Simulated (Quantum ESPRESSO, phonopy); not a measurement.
## RbBr: energy less the reference against volume, fitted and tested on a withheld row

The database entry behind the starting cell differs from later determinations by our own check (about 0.5 % short), so it need not match the best structure at ambient conditions.

System: RbBr, 1 Rb and 1 Br in the cell, space group Fm-3m. From the study “Grüneisen parameters and expansion of RbBr (Fm-3m)”.

Method: DFT LDA, scalar-relativistic, plane waves, GBRV ultrasoft pseudopotentials (Quantum ESPRESSO 7.5). Settings shared by all rows: cutoff 40 Ry. The supercell is 7.8 Å across at its narrowest and was not tested against a larger one: only its own wavevectors are exact, and acoustic branches between them, with the entropy at low temperature, can be off.

Results; the value marked ? is withheld:

```tsv
volume (Å³/atom)	energy less the reference (meV/atom)
35.875	2.223
36.43	0.546
36.985	0.000
37.54	?
38.094	1.710
38.834	4.655
```

What energy less the reference should the row at volume = 37.54 Å³/atom hold? Fit a suitable law to the other rows.

**Law.** Energy against volume follows the Birch–Murnaghan form, which is a polynomial in the Eulerian strain: second order (which fixes B′ at 4), a parabola in t = (V/37.54)^(−2/3) − 1. In symbols, E = c0 + c1 t + c2 t², with energy less the reference in meV/atom.

**Fit.** Least squares on 5 rows gives c0 = 0.39212, c1 = -86.122 and c2 = 4723.49.

```tsv
volume (Å³/atom)	t	computed	fit	computed − fit
35.875	0.030706	2.223	2.2013	0.0217
36.43	0.020211	0.546	0.5810	-0.0350
36.985	0.0099792	0.000	0.0031	-0.0031
38.094	-0.009719	1.710	1.6753	0.0347
38.834	-0.022339	4.655	4.6733	-0.0183
```

The slope vanishes at t = 0.009116, so the minimum lies at V = 37.54 × (1 + t)^(−3/2) = 37.03 Å³/atom. There B = V d²E/dV² = (4/9)(1 + t)² (d²E/dt²) / V = 18.5 GPa.

**Prediction.** At volume = 37.54 Å³/atom, t = 0, so the law predicts 0.3921 meV/atom. The computed value is 0.397 meV/atom, 0.0049 above the prediction. The row lies between fitted rows, so this is an interpolation. The miss is smaller than the rms residual of the fit, 0.0255.

Measured cost of this study's runs, whether or not they are used above (LDA, RbBr, cutoff 40 Ry), on shared hosts:

| program | run | atoms | k-mesh | supercell | hardware | runs | wall time |
| --- | --- | --- | --- | --- | --- | --- | --- |
| Quantum ESPRESSO's pw.x | SCF | 2 | 4×4×4 | – | 8 MPI ranks of Arm Neoverse V1 | 1 | 2 s |
| Quantum ESPRESSO's pw.x | cell relaxation | 2 | 6×6×6 | – | 8 MPI ranks of Arm Neoverse V1 | 1 | 14 s |
| Quantum ESPRESSO's pw.x | SCF | 2 | 8×8×8 | – | 8 MPI ranks of Arm Neoverse V1 | 6 | 3.3 to 3.9 s each |
| Quantum ESPRESSO's ph.x | phonons by linear response | 2 | 8×8×8 | – | 8 MPI ranks of Arm Neoverse V1 | 6 | 61 to 73 s each |
| Quantum ESPRESSO's pw.x | SCF | 16 in the unit cell | 2×2×2 | 2×2×2 | 4 MPI ranks of Arm Neoverse V1 | 7 | 97 s to 2.1 min each |

Each time is that of one step. Some steps read the files of earlier runs, which need not all be listed here.

[Logs are printed without paths, hosts, clocks, repeated set-up lines and the standing remarks that a program may print on its own settings, such as how far it seeks lower states.]

[Hosts, paths, dates, database ids (printed as entryN), source tags and the programs' standing remarks are cut or masked in the printed files.]

[A step with changed settings may run another functional than the one named; its input shows which.]
